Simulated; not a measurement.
# LiF (Fm-3m): Se_F, q = +1, part 2 of 2

Wanted: the geometry of Se_F at charge +1 in LiF (Fm-3m), and the states that it brings. We take a cell of 54 host atoms with 1 F taken out and 1 Se put in.

Plane-wave PAW DFT, PBEsol; relaxation and single points of a defect supercell at fixed charge in a uniform background.

So far. Step 2 (Relaxation, PBEsol): After 100 cycles the residual stands at 0.36, against 1.1 at cycle 51 and a least value of 0.28. The cap of 100 cycles in the input ended the loop.

### 4. Levels and charges at this geometry

Level of this step: plane-wave PAW DFT, PBEsol; single point of a charged defect supercell on the structure relaxed with PBEsol; PAW set soft_1.

The relaxed structure is kept and the sampling changed to a 2×2×2 shifted mesh. This run also reports how far each state near the gap is spread.

The sampling is now a 2×2×2 shifted mesh.

qp1.point/input.yaml reads:

```yaml
crystal:
  checkpoint: "../qp1.relax_smeared.run"
  host: checkpoint
total_charge: 1
basis:
  ecutwfc: 420
  xc_grid: 2
hamiltonian:
  xc: pbesol
  pseudopotentials: { kind: paw, paw: { folder: soft_1 }, xc_functional: pbe }
kpoints:
  mp_grid: { grid: [2, 2, 2], shift: [0.5, 0.5, 0.5] }
scf:
  occupations: { method: fermi_dirac, width: 0.01 }
  max_iter: 100
output:
  forces: true
  eigenvalues: true
  charged_corrections:
    epsilon: 2.09
    static_epsilon: 9.46
    defect_position: [0.5, 0.5, 0.5]
  eigenstates: { localisation: true }
  populations: true
  band_densities: [{ bands: [v1, v1] }, { bands: [c1, c1] }]
  write_density: true
  write_potential: true
  volumetric_format: npy
checkpoint:
  read: "../qp1.relax_smeared.run"
  write: "../qp1.point.run"
  compress: false
  write_wavefunctions: false
  write_every: 100000
```

Command:

```console
dft run input.yaml --threads 4 --pin off --max-ram 7536MiB --backend cpu --events-out ev --progress --plain --runs-dir out
```

Numbers of over 12 decimals in the logs are rounded to 6 here.

What it wrote:

```text
[...]
crystal.checkpoint: the structure is that of <dir>, a `relax` run, at its step 8: its result, under pbesol at a charge of 1 e; 54 atoms read, 0 with a starting moment; crystal.structure_sha256 for this input is
[...]
Crystal: 54 atoms, lattice volume = 434.138 Å³
Basis set: ecut = 420 eV, 8441 PW (Γ), exchange–correlation on 120×120×120 points (8 copies of the dense FFT grid, shifted against one another)
Bands: 193, of which v1, the nominal top of the filled ones, is band 139 counted from 1 (138 counted from 0)
Symmetry: 1 space group operations
[...]
k-points: 4 of 8 (time reversal used)
[...]
Stability of the state it starts from, as read at its close in the unpolarized treatment: not read negative (Ritz values of 1 − χ₀K, real part plus size of imaginary part, from 0.83 to 1.1, by its mixing steps under no symmetry)
[...]
iter 1 solved again at ethr=1.23e-6 eV; its pass at ethr=3.10e-3 eV (dr2=3.43e-3 eV) is discarded
[...]
SCF iter   9: F=-31798.917422 eV  HF=-31798.917422 eV  |F-HF|=1.73e-8  |Δ(HF+E_count)|=   4.63e-8  Δρ=2.40e-6  dr2=2.90e-8  ethr=3.60e-11  ⟨swp⟩=13.8  Hψ=4765  notcnv=0
SCF 1 converged in 9 iterations: F = -31798.917422 eV  dr2 = 2.90e-8
[...]
SCF converged after 9 iterations
Free energy (F): -31798.917422 eV
[...]
Internal energy: -31798.907261 eV  (E = F + TS)
E sigma→0 (E₀):  -31798.912341 eV
Entropy (-TS):   -0.010162 eV (-0.188 meV/atom)
Fermi energy:    3.791617 eV
[...]
--- Forces (eV/Å), atoms counted from 1 ---
  atom   1  Li     0.00268999    -0.00203716    -0.00006005
  atom   2  F     -0.00334985     0.00114404    -0.00038642
  [... 9 atoms left out ...]
  atom  12  F     -0.00592795     0.00246422     0.00752660
  [... 3 atoms left out ...]
  atom  16  F     -0.00949267     0.00643472     0.00323630
  [... 11 atoms left out ...]
  atom  28  Se    -0.00585209     0.00772851    -0.00035154
  atom  29  Li     0.01061845     0.01006490     0.00853237
  [... 3 atoms left out ...]
  atom  33  Li     0.01754733     0.01075038     0.01352342
  [... 1 atom left out ...]
  atom  35  Li    -0.01260831    -0.01919060    -0.01913513
  [... 8 atoms left out ...]
  atom  44  F      0.01011137    -0.00417355    -0.00381210
  atom  45  Li     0.00744918     0.01370015     0.01387468
  [... 1 atom left out ...]
  atom  47  Li    -0.01735787    -0.00694164    -0.01005633
  [... 3 atoms left out ...]
  atom  51  Li    -0.01772910    -0.01027279    -0.00863454
  [... 3 atoms left out ...]
  max |Σ_I F_I| component: 2.04e-6 eV/Å
--- Charged-cell corrections in eV (Makov–Payne, q = +1.000 e, ε = 2.090 of the electrons, 9.460 with the ions) ---
[...]
E_corr1          = +1.314032  (monopole, q²α_M/2εL)
  F Makov-Payne    = n/a  (the rows are of the electrons' constant alone; dft place-levels tells what screens the charge)
[...]
--- Band table (eV) ---
[...]
[... further k-points left out ...]
--- Löwdin populations: 54 sites ---
  site symbol       q [e]
     0     Li      2.2168
     1      F      7.7151
  [... 9 atoms left out ...]
    11      F      7.6684
  [... 3 atoms left out ...]
    15      F      7.6681
  [... 11 atoms left out ...]
    27     Se     16.1173
    28     Li      2.2365
  [... 3 atoms left out ...]
    32     Li      2.2366
  [... 1 atom left out ...]
    34     Li      2.2365
  [... 8 atoms left out ...]
    43      F      7.6689
    44     Li      2.2364
  [... 1 atom left out ...]
    46     Li      2.2365
  [... 3 atoms left out ...]
    50     Li      2.2365
  [... 3 atoms left out ...]
  spilling = 0.005669 (of n_electrons = 278.000000)
--- Band densities, each state counted as filled ---
  window                                       electrons  max residual (eV)  cut levels
  bands: [v1, v1]                               2.000000             2.0e-7           0
  bands: [c1, c1]                               2.000000             2.2e-7           0
```

Run time: 30 s. Hardware: 4 threads of Arm Neoverse V1, shared host; peak memory 1.8 GiB; 1.8 min of CPU time.

Under PBEsol at a 2×2×2 shifted mesh the largest force component on this structure is 0.02 eV/Å.

From eigenstates.tsv, first k-point; energies on the run's zero. The participation number counts the atoms that a state is spread over, of 54; bands count from 0.

| spin | band | energy (eV) | occupation | participation | largest share on | share |
| --- | --- | --- | --- | --- | --- | --- |
| both | 132 | 1.306 | 2.00 | 15.2 | F36 | 0.13 |
| both | 133 | 1.321 | 2.00 | 13.0 | F2 | 0.14 |
| both | 134 | 1.322 | 2.00 | 12.9 | F2 | 0.15 |
| both | 135 | 1.384 | 2.00 | 19.4 | F4 | 0.08 |
| both | 136 | 1.385 | 2.00 | 19.4 | F36 | 0.08 |
| both | 137 | 3.726 | 2.00 | 3.1 | Se28 | 0.56 |
| both | 138 | 3.851 | 0.01 | 3.1 | Se28 | 0.55 |
| both | 139 | 3.855 | 0.00 | 3.1 | Se28 | 0.55 |
| both | 140 | 11.008 | 0.00 | 52.1 | F54 | 0.02 |
| both | 141 | 11.821 | 0.00 | 47.5 | Se28 | 0.04 |
| both | 142 | 12.043 | 0.00 | 38.8 | Se28 | 0.05 |

Löwdin populations of the atoms near the centre, and their excess over far atoms of the same element, which can also hold differences between inequivalent host sites (the log counts sites from 0):

| atom | distance from the centre (Å) | electrons | excess |
| --- | --- | --- | --- |
| Se28 | 0.00 | 16.117 | - |
| Li33 | 2.32 | 2.237 | 0.020 |
| Li29 | 2.32 | 2.237 | 0.020 |
| Li35 | 2.32 | 2.236 | 0.020 |
| Li45 | 2.32 | 2.236 | 0.020 |
| Li47 | 2.32 | 2.236 | 0.020 |
| Li51 | 2.32 | 2.237 | 0.020 |
| F16 | 2.80 | 7.668 | -0.049 |

Valence density in the ac plane at fractional y = 0.500, through the centre, with atoms of F and Se within 0.45 Å of it. It is the smooth field of the valence electrons, not physical close to the nuclei.

Ten steps, logarithmic in the rise over the least value, from '_' (0 e/Å³) to '@' (38 e/Å³), each cell a mean:
```
____________________....____________....________
__..::--::________..------..______..::--::..____
__..==++++--______..==****--..____..==**++--..__
__..==**##++::____..--**##++::____..--**##++::__
____::++##**--..____..==****--..____::++****--..
______::====--..______..----::..______::--==::..
________..::..__________......__________......__
________________________________________________
__________________........__________....________
__..::::..______....::--::..______..::--::..____
__::==++++::____..::==##**--..____..--**++--..__
__..==####==..____::==@@@@**::..__..--**##**--__
____--++##++::____..--##@@##--..____..==****--..
____..--====::______..--==++::..______..--==--..
________......________..::::....________......__
__________________________....__________________
____________________________________....________
__..::--::________..::::..________..::--::______
__..==++++::______..==++==::______..==**++--____
__..==**##++::____..==####++..____..==####++::__
____::++##++--______--**##**::______::++**++--__
______::====::..____..--====::________::====::__
________..::..__________..::..__________......__
________________________________________________
```
Columns run along a (8.5 Å), rows up along c (8.5 Å). Atoms in or near the plane, at fractional coordinates: F at (0.17, 0.16), F at (0.16, 0.50), F at (0.17, 0.83), F at (0.50, 0.16), Se at (0.50, 0.50), F at (0.50, 0.84), F at (0.83, 0.17), F at (0.84, 0.50), F at (0.84, 0.84).

Electrostatic potential energy in the ac plane at fractional y = 0.500, through the centre, with atoms of F and Se within 0.45 Å of it. With pseudopotentials it is smooth inside the atoms' cores, unlike the true potential.

Values in eV, 13 rows by 16 columns, each cell a mean:
```
  8   6   4   7   7   8   7   0   5   8   8   8   4   5   8   7
  8  -8 -32 -15   6   8   2 -31 -29   0   8   7 -20 -32  -7   8
  8   3 -24 -33  -2   8   8 -10 -31 -13   8   8  -2 -30 -25   6
  7   7   7   1   6   8   7   8   6   6   8   7   8   6   4   8
  8   7   8   8   8   5  -1  -2   4   8   8   8   7   8   8   8
  8  -9 -19   1   8   4 -12  -5  -6  -1   7   8 -13 -20   0   8
  8  -7 -36 -29   4   7  -5   0   7  -9   2   8  -8 -37 -27   5
  8   7  -2 -10   5   8   6  -3  -8 -12  -1   7   8  -1  -7   6
  8   8   8   8   8   8   8   7   5   3   5   8   8   8   8   8
  8   0  -6   6   7   8   5  -3   4   8   8   7  -7  -4   7   7
  8  -9 -37 -25   5   8   1 -33 -31   0   8   7 -22 -38 -14   8
  8   6 -12 -23   1   8   7  -7 -26  -9   8   7   3 -17 -15   7
  8   7   8   7   8   8   8   8   7   7   8   7   8   8   7   8
```
Columns run along a (8.5 Å; values clipped at the 3rd and 97th percentile), rows up along c (8.5 Å). Atoms in or near the plane, at fractional coordinates: F at (0.17, 0.16), F at (0.16, 0.50), F at (0.17, 0.83), F at (0.50, 0.16), Se at (0.50, 0.50), F at (0.50, 0.84), F at (0.83, 0.17), F at (0.84, 0.50), F at (0.84, 0.84).

From the caveats of place-levels on the PBEsol run of this state at a 2×2×2 shifted mesh, each cut to its opening words:

- charge +1: its alignment with the host at atomic sites is doubtful: the cell is too small to show whether the defect's potential has decayed: take a larger one

### 5. Outcome

| Item | Value |
| --- | --- |
| charge | +1 |
| total moment | none, the run has no spin polarisation |
| energy over the lowest state of this charge, uncorrected | 0.49 eV |
| energy gained in the first finished relaxation of this state as set up | 3.66 eV, from the randomly displaced start |
| largest displacement from the ideal sites | 0.34 Å |
| neighbours of Se28 | Li 2.32, Li 2.32, Li 2.32, Li 2.32, Li 2.32, Li 2.32 Å |
| correction by place-levels, image charge and alignment (PBEsol) | 0.78 eV |
| move of Se28 off its site | 0.01 Å |
| states at the filling edge | filled in part |

What this shows: At charge +1 the cell relaxes by 3.66 eV from its start (a figure that depends in part on that start) in its first finished relaxation; after the last one (PBEsol) atoms stand up to 0.34 Å from the ideal sites. place-levels (PBEsol) holds charge +1 at 2 μB (lowest) and 0 μB (0.48 eV over the lowest), and puts (+1/0) at 2.69 eV above the valence top, with a gap of 9.06 eV. Another run of this charge, with another spin or start, lies 0.49 eV lower under PBEsol at a 2×2×2 shifted mesh, so this is not the ground state. The energy fell by 3.660 eV from the randomly displaced start; against the sites as typed, Li35 ends farthest off, by 0.34 Å, once the mean shift is taken out. Under PBEsol at a 2×2×2 shifted mesh, some levels at the filling edge are filled in part, under a smearing of 0.01 eV. Fixed occupations did not converge here, and a width of 0.01 eV did. Keep in mind: the images are only 8.5 Å apart; PBEsol makes the gap too small and tends to spread out bound carriers.

[Logs are printed without paths, hosts, clocks, repeated set-up lines and the standing remarks that a program may print on its own settings, such as how far it seeks lower states.]

[Hosts, paths, dates, database ids (printed as entryN), source tags and the programs' standing remarks are cut or masked in the printed files.]

[A defect's name tells the site on which it was built; relaxed atoms can leave that site.]

[For some hosts the program warned that the k-mesh of the response run may be too coarse for force constants and the static dielectric constant; such warnings are not shown here.]
